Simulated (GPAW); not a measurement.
# MoSe2 (R3m): the Mo L₃ absorption edge

How does the Mo L₃ edge of MoSe2 (R3m) move when the bonds are compressed or stretched?

Main program and level: GPAW 26.7.0; X-ray absorption from dipole matrix elements to empty bands, plane-wave PAW LDA.

## 1. Starting point

The structure is trigonal, space group R3m (No. 160). The conventional cell has a = 3.292 Å, b = 3.292 Å, c = 19.392 Å, α = 90.00°, β = 90.00°, γ = 120.00°. Nearest to Mo lie 6 Se at 2.49 Å. Nearest to Se lie 3 Mo at 2.49 Å. Nearest to Se lie 3 Mo at 2.49 Å. Farther neighbours and most contacts between anions are not listed.

## 2. The field without a hole

The ground state comes first: it tells whether the system has a gap, which decides how the excited electron is treated.

The input, scf.py:

```python
import numpy as np
from ase import Atoms
from ase.parallel import parprint, paropen
from gpaw import GPAW, PW, FermiDirac, Mixer, MixerDif, setup_paths
from gpaw.test import gen
setup_paths.insert(0, '.')
gen('Mo', name='nch2p', xcname='LDA', corehole=(2, 1, 0), write_xml=True)
from gpaw.mpi import world
world.barrier()

atoms = Atoms('MoSe2',
    cell=[[1.64600095, 0.95031909, 6.464],
     [-1.64600095, 0.95031909, 6.464],
     [0, -1.90063818, 6.464]],
    scaled_positions=[[0.3333, 0.3333, 0.3333],
     [0.5833, 0.5833, 0.5833],
     [0.74963333, 0.74963333, 0.74963333]],
    pbc=True)
atoms.calc = calc = GPAW(legacy_gpaw=True, mode=PW(430, force_complex_dtype=True), xc='LDA', setups={0: 'nch2p'},
    kpts={'size': (9, 9, 9), 'gamma': True}, occupations=FermiDirac(0.05),
    charge=0, mixer=Mixer(0.1, 5, 50), maxiter=150,
    convergence={'density': 0.0001, 'eigenstates': 1e-6}, txt='scf.txt')
energy = atoms.get_potential_energy() + calc.get_reference_energy()
ef = calc.get_fermi_level()
out = dict(energy=energy, fermi=ef, forces=atoms.get_forces().tolist())
parprint(f'all-electron energy {energy:.4f} eV, Fermi level {ef:.4f} eV')
ev = np.array([[calc.get_eigenvalues(k, s) for k in range(len(calc.get_ibz_k_points()))] for s in range(calc.get_number_of_spins())])
out['homo'], out['lumo'], out['counts'] = ev[ev < ef].max(), ev[ev > ef].min(), sorted(set((ev < ef).sum((0, 2)).tolist()))
out['filled'] = (ev[:, 0] < ef).sum(1).tolist()
import json
with paropen('out.json', 'w') as f:
    json.dump(out, f)
```

Launch:

```console
OMP_NUM_THREADS=1 mpirun -n 4 gpaw python scf.py
```

Numbers of over 12 decimals in the logs are rounded to 6 here.

The program printed:

```text
Input parameters:
  convergence: {density: 0.0001,
                eigenstates: 1e-06}
  kpts: {gamma: True,
         size: (9, 9, 9)}
  maxiter: 150
  mixer: {backend: pulay,
          beta: 0.1,
          method: separate,
          nmaxold: 5,
          weight: 50}
  mode: {ecut: 430.0,
         force_complex_dtype: True,
         name: pw}
  occupations: {fixmagmom: False,
                name: fermi-dirac,
                width: 0.05}
  setups: {0: nch2p}

Initialize ...

[... PAW data sets ...]

Reference energy: -242054.160319  # eV

Spin-paired calculation

[... convergence settings ...]
Symmetries present (total): 2
  [... symmetry matrices ...]

729 k-points: 9 x 9 x 9 Monkhorst-Pack grid
205 k-points in the irreducible part of the Brillouin zone
       k-points in crystal coordinates                weights
   0:     0.00000000    0.00000000    0.00000000          1/729
   1:     0.00000000    0.00000000    0.11111111          2/729
   2:     0.00000000    0.00000000    0.22222222          2/729
   3:     0.00000000    0.00000000    0.33333333          2/729
   4:     0.00000000    0.00000000    0.44444444          2/729
   5:     0.11111111   -0.11111111    0.00000000          2/729
   6:     0.11111111   -0.11111111    0.11111111          4/729
   7:     0.11111111   -0.11111111    0.22222222          4/729
   8:     0.11111111   -0.11111111    0.33333333          4/729
   9:     0.11111111   -0.11111111    0.44444444          4/729
          ...
 204:     0.44444444    0.44444444    0.44444444          2/729

Wave functions: Plane wave expansion
  Cutoff energy: 430.000 eV
  Number of coefficients (min, max): 1206, 1249
  Pulay-stress correction: 0.000000 eV/Ang^3 (de/decut=0.000000)
  Using FFTW library
  Wavefunction extrapolation:
    Improved wavefunction reuse through dual PAW basis

Occupation numbers: Fermi-Dirac:
  width: 0.0500  # eV

Eigensolver
   Davidson(niter=2)

Densities:
  Coarse grid: 35*35*35 grid
  Fine grid: 70*70*70 grid
  Total Charge: 0.000000

Density mixing:
  Method: separate
  Backend: pulay
  Linear mixing parameter: 0.1
  old densities: 5
  Width of damping distribution: 1.1
  Damping of long wavelength oscillations: 50

[... Hamiltonian set-up ...]
Number of atoms: 3
Number of atomic orbitals: 21
Number of bands in calculation: 20
Number of valence electrons: 26
Bands to converge: occupied

... initialized

Initializing position-dependent things.

Density initialized from atomic densities
Creating initial wave functions:
  20 bands from LCAO basis set

       Se

       Se

       Mo

Atomic positions and initial magnetic moments

Positions:
   0 Mo     0.000000   -0.000000    6.463354    ( 0.0000,  0.0000,  0.0000)
   1 Se     0.000000   -0.000000   11.311354    ( 0.0000,  0.0000,  0.0000)
   2 Se     0.000000    0.000000   14.536890    ( 0.0000,  0.0000,  0.0000)

Unit cell:
           periodic     x           y           z      points  spacing
  1. axis:    yes    1.646001    0.950319    6.464000    35     0.0806
  2. axis:    yes   -1.646001    0.950319    6.464000    35     0.0806
  3. axis:    yes    0.000000   -1.900638    6.464000    35     0.0806

  Lengths:   6.737635   6.737635   6.737635
  Angles:   28.280883  28.280883  28.280883

Effective grid spacing dv^(1/3) = 0.1123

iter:   1   -24.070510
iter:   2   -23.507929   -1.11  -1.18
iter:   3   -23.143290   -1.50  -1.27
iter:   4   -23.025653   -2.12  -1.39
iter:   5   -23.019521   -1.87  -1.61
iter:   6   -22.978820   -2.62  -1.91
iter:   7   -22.979285   -4.19  -2.78
iter:   8   -22.978453c  -4.17  -2.84
iter:   9   -22.978371c  -4.75  -3.16
iter:  10   -22.978370c  -5.61  -3.50
iter:  11   -22.978368c  -6.18c -3.59
iter:  12   -22.978368c  -6.74c -3.75
iter:  13   -22.978367c  -7.01c -3.89
iter:  14   -22.978366c  -7.12c -4.06c

Converged after 14 iterations.

Dipole moment: (-0.000000, 0.000000, 9.489553) |e|*Ang

Energy contributions relative to reference atoms: (reference = -242054.160319)

Kinetic:        +11.009967
Potential:      -14.589973
External:        +0.000000
XC:             -19.061940
Entropy (-ST):   -0.000005
Local:           -0.336418
SIC:             +0.000000
--------------------------
Free energy:    -22.978368
Extrapolated:   -22.978366

Showing only first 2 kpts
 Kpt  Band  Eigenvalues  Occupancy
  0    11      6.98904    2.00000
  0    12      7.21561    2.00000
  0    13     10.44450    0.00000
  0    14     10.44450    0.00000

  1    11      6.97296    2.00000
  1    12      7.43351    2.00000
  1    13     10.12227    0.00000
  1    14     10.18983    0.00000

Fermi level: 8.46421

Gap: 0.837 eV
Transition (v -> c):
  (s=0, k=204, n=12, [0.44, 0.44, 0.44]) -> (s=0, k=147, n=13, [0.44, -0.22, 0.11])
Direct/indirect transitions are different
Direct gap: 1.426 eV
Transition at: (s=0, k=147, n=12, [0.44, -0.22, 0.11])

Forces in eV/Ang:
  0 Mo    0.00000    0.00000   -0.10708
  1 Se    0.00000   -0.00000   -0.45458
  2 Se    0.00000   -0.00000    0.56089
Scalar-relativistic atomic LDA calculation for Mo (Molybdenum, Z=42)
Core hole in 2p state (2p occupation: 6.0)
750 radial gridpoints.
|------------------------------------------------|
|------------------------------------------------|
[... the atom generator's iteration count ...]

Energy contributions:
-------------------------
Kinetic:    +4165.433536
XC:          -119.190488
Potential:  -8089.396636
-------------------------
Total:      -4043.153588

state      eigenvalue         ekin         rmax
-----------------------------------------------
1s^2.0 :  -726.903549   921.819729        0.023
2s^2.0 :  -102.713558   186.491318        0.130
2p^6.0 :   -91.946581   179.776363        0.104
3s^2.0 :   -17.462235    49.159395        0.384
3p^6.0 :   -13.925054    45.538697        0.377
3d^10.0:    -8.133190    40.156221        0.322
4s^2.0 :    -2.366080    11.169755        0.987
4p^6.0 :    -1.418343     8.974676        1.069
4d^5.0 :    -0.144545     3.941302        1.389
5s^1.0 :    -0.158732     1.146001        2.925
5p^0.0 :    -0.042684     0.511028        4.040
-----------------------------------------------
(units: Bohr and Hartree)

Generating PAW setup
Kinetic energy of the core from tauc = 4148.175022423094
Cutoffs:
rc(s)=2.340
rc(p)=2.450
rc(d)=2.450
rc(vbar)=2.340
rc(comp)=2.270
rc(nct)=2.450

Kinetic energy of the core states: 4068.393457
Charge: 0.0
Core electrons: 28.0
Valence electrons: 14.0
Pseudo-core charge: 0.000408
Shape function alpha=1.941
Pseudo-electron charge 7.312429
state    eigenvalue         norm
--------------------------------
4s(2) :    -2.366080     0.495578
5s(1) :    -0.158732     0.977403
4p(6) :    -1.418343     0.336432
5p(0) :    -0.042684     0.983393
4d(5) :    -0.144545     0.664974
*d    :     0.855455
--------------------------------

Diagonalizing with gridspacing h=0.050

state   all-electron     PAW
-------------------------------
4s:      -2.366080    -2.366752
4p:      -1.418343    -1.419647
4d:      -0.144545    -0.146057
*f:                    0.066505
-------------------------------
all-electron energy -242077.1387 eV, Fermi level 8.4642 eV
```

Wall time 1.8 min (4 MPI ranks of Arm Neoverse V1, shared host); peak memory 0.25 GiB.

The mesh shows a gap of 0.84 eV, so the hole is first treated in a charged cell, without the excited electron.

## 3. Reference energy of the supercell

The photon energy needs a difference of total energies, so the cell and mesh of the coming hole run are first run without a hole.

Edit scf.py of step 2 so:

```diff
@@ -10,12 +10,18 @@
 
-atoms = Atoms('MoSe2',
-    cell=[[1.64600095, 0.95031909, 6.464],
-     [-1.64600095, 0.95031909, 6.464],
-     [0, -1.90063818, 6.464]],
-    scaled_positions=[[0.3333, 0.3333, 0.3333],
-     [0.5833, 0.5833, 0.5833],
-     [0.74963333, 0.74963333, 0.74963333]],
+atoms = Atoms('Mo3Se6',
+    cell=[[-4.93800284, -2.85095727, 0],
+     [4.93800284, -2.85095727, 0],
+     [1.64600095, 0.95031909, 6.464]],
+    scaled_positions=[[0.3333, 0, 0.9999],
+     [0.99996667, 0.33333333, 0.9999],
+     [0.66663333, 0.66666667, 0.9999],
+     [0.5833, 0, 0.7499],
+     [0.24996667, 0.33333333, 0.7499],
+     [0.91663333, 0.66666667, 0.7499],
+     [0.74963333, 0, 0.2489],
+     [0.4163, 0.33333333, 0.2489],
+     [0.08296667, 0.66666667, 0.2489]],
     pbc=True)
 atoms.calc = calc = GPAW(legacy_gpaw=True, mode=PW(430, force_complex_dtype=True), xc='LDA', setups={0: 'nch2p'},
-    kpts={'size': (9, 9, 9), 'gamma': True}, occupations=FermiDirac(0.05),
+    kpts={'size': (4, 4, 3), 'gamma': True}, occupations=FermiDirac(0.02),
     charge=0, mixer=Mixer(0.1, 5, 50), maxiter=150,
```

The program printed:

```text
Input parameters:
  convergence: {density: 0.0001,
                eigenstates: 1e-06}
  kpts: {gamma: True,
         size: (4, 4, 3)}
  maxiter: 150
  mixer: {backend: pulay,
          beta: 0.1,
          method: separate,
          nmaxold: 5,
          weight: 50}
  mode: {ecut: 430.0,
         force_complex_dtype: True,
         name: pw}
  occupations: {fixmagmom: False,
                name: fermi-dirac,
[...]
5s(1) :    -0.158732     0.977403
4p(6) :    -1.418343     0.336432
5p(0) :    -0.042684     0.983393
4d(5) :    -0.144545     0.664974
*d    :     0.855455
--------------------------------

Diagonalizing with gridspacing h=0.050

state   all-electron     PAW
-------------------------------
4s:      -2.366080    -2.366752
4p:      -1.418343    -1.419647
4d:      -0.144545    -0.146057
*f:                    0.066505
-------------------------------
all-electron energy -726231.4093 eV, Fermi level 8.4479 eV
[key lines of the parts left out:]
Converged after 13 iterations.
Dipole moment: (0.039717, 0.022931, 0.061876) |e|*Ang
Free energy:    -68.928367
Fermi level: 8.44788
```

Run time: 37 s. Hardware: 4 MPI ranks; peak memory 0.25 GiB.

Reference energy: -726231.409 eV with the cores included.

(Continued in part 2 of 3.)

[Banner, clock and machine lines of the logs are left out without a mark of their own.]

[Logs are printed without paths, hosts, clocks, repeated set-up lines and the standing remarks that a program may print on its own settings, such as how far it seeks lower states.]

[Hosts, paths, dates, database ids (printed as entryN), source tags and the programs' standing remarks are cut or masked in the printed files.]

[Lists of maxima count a maximum above −3 eV only where it reaches 4 % of the highest in the window and stands out from its surroundings by 2 % of it (1.5 % where it reaches 55 %); shoulders and weaker maxima are passed over, and of the rest the first, up to two pre-edge ones and the few strongest are named.]
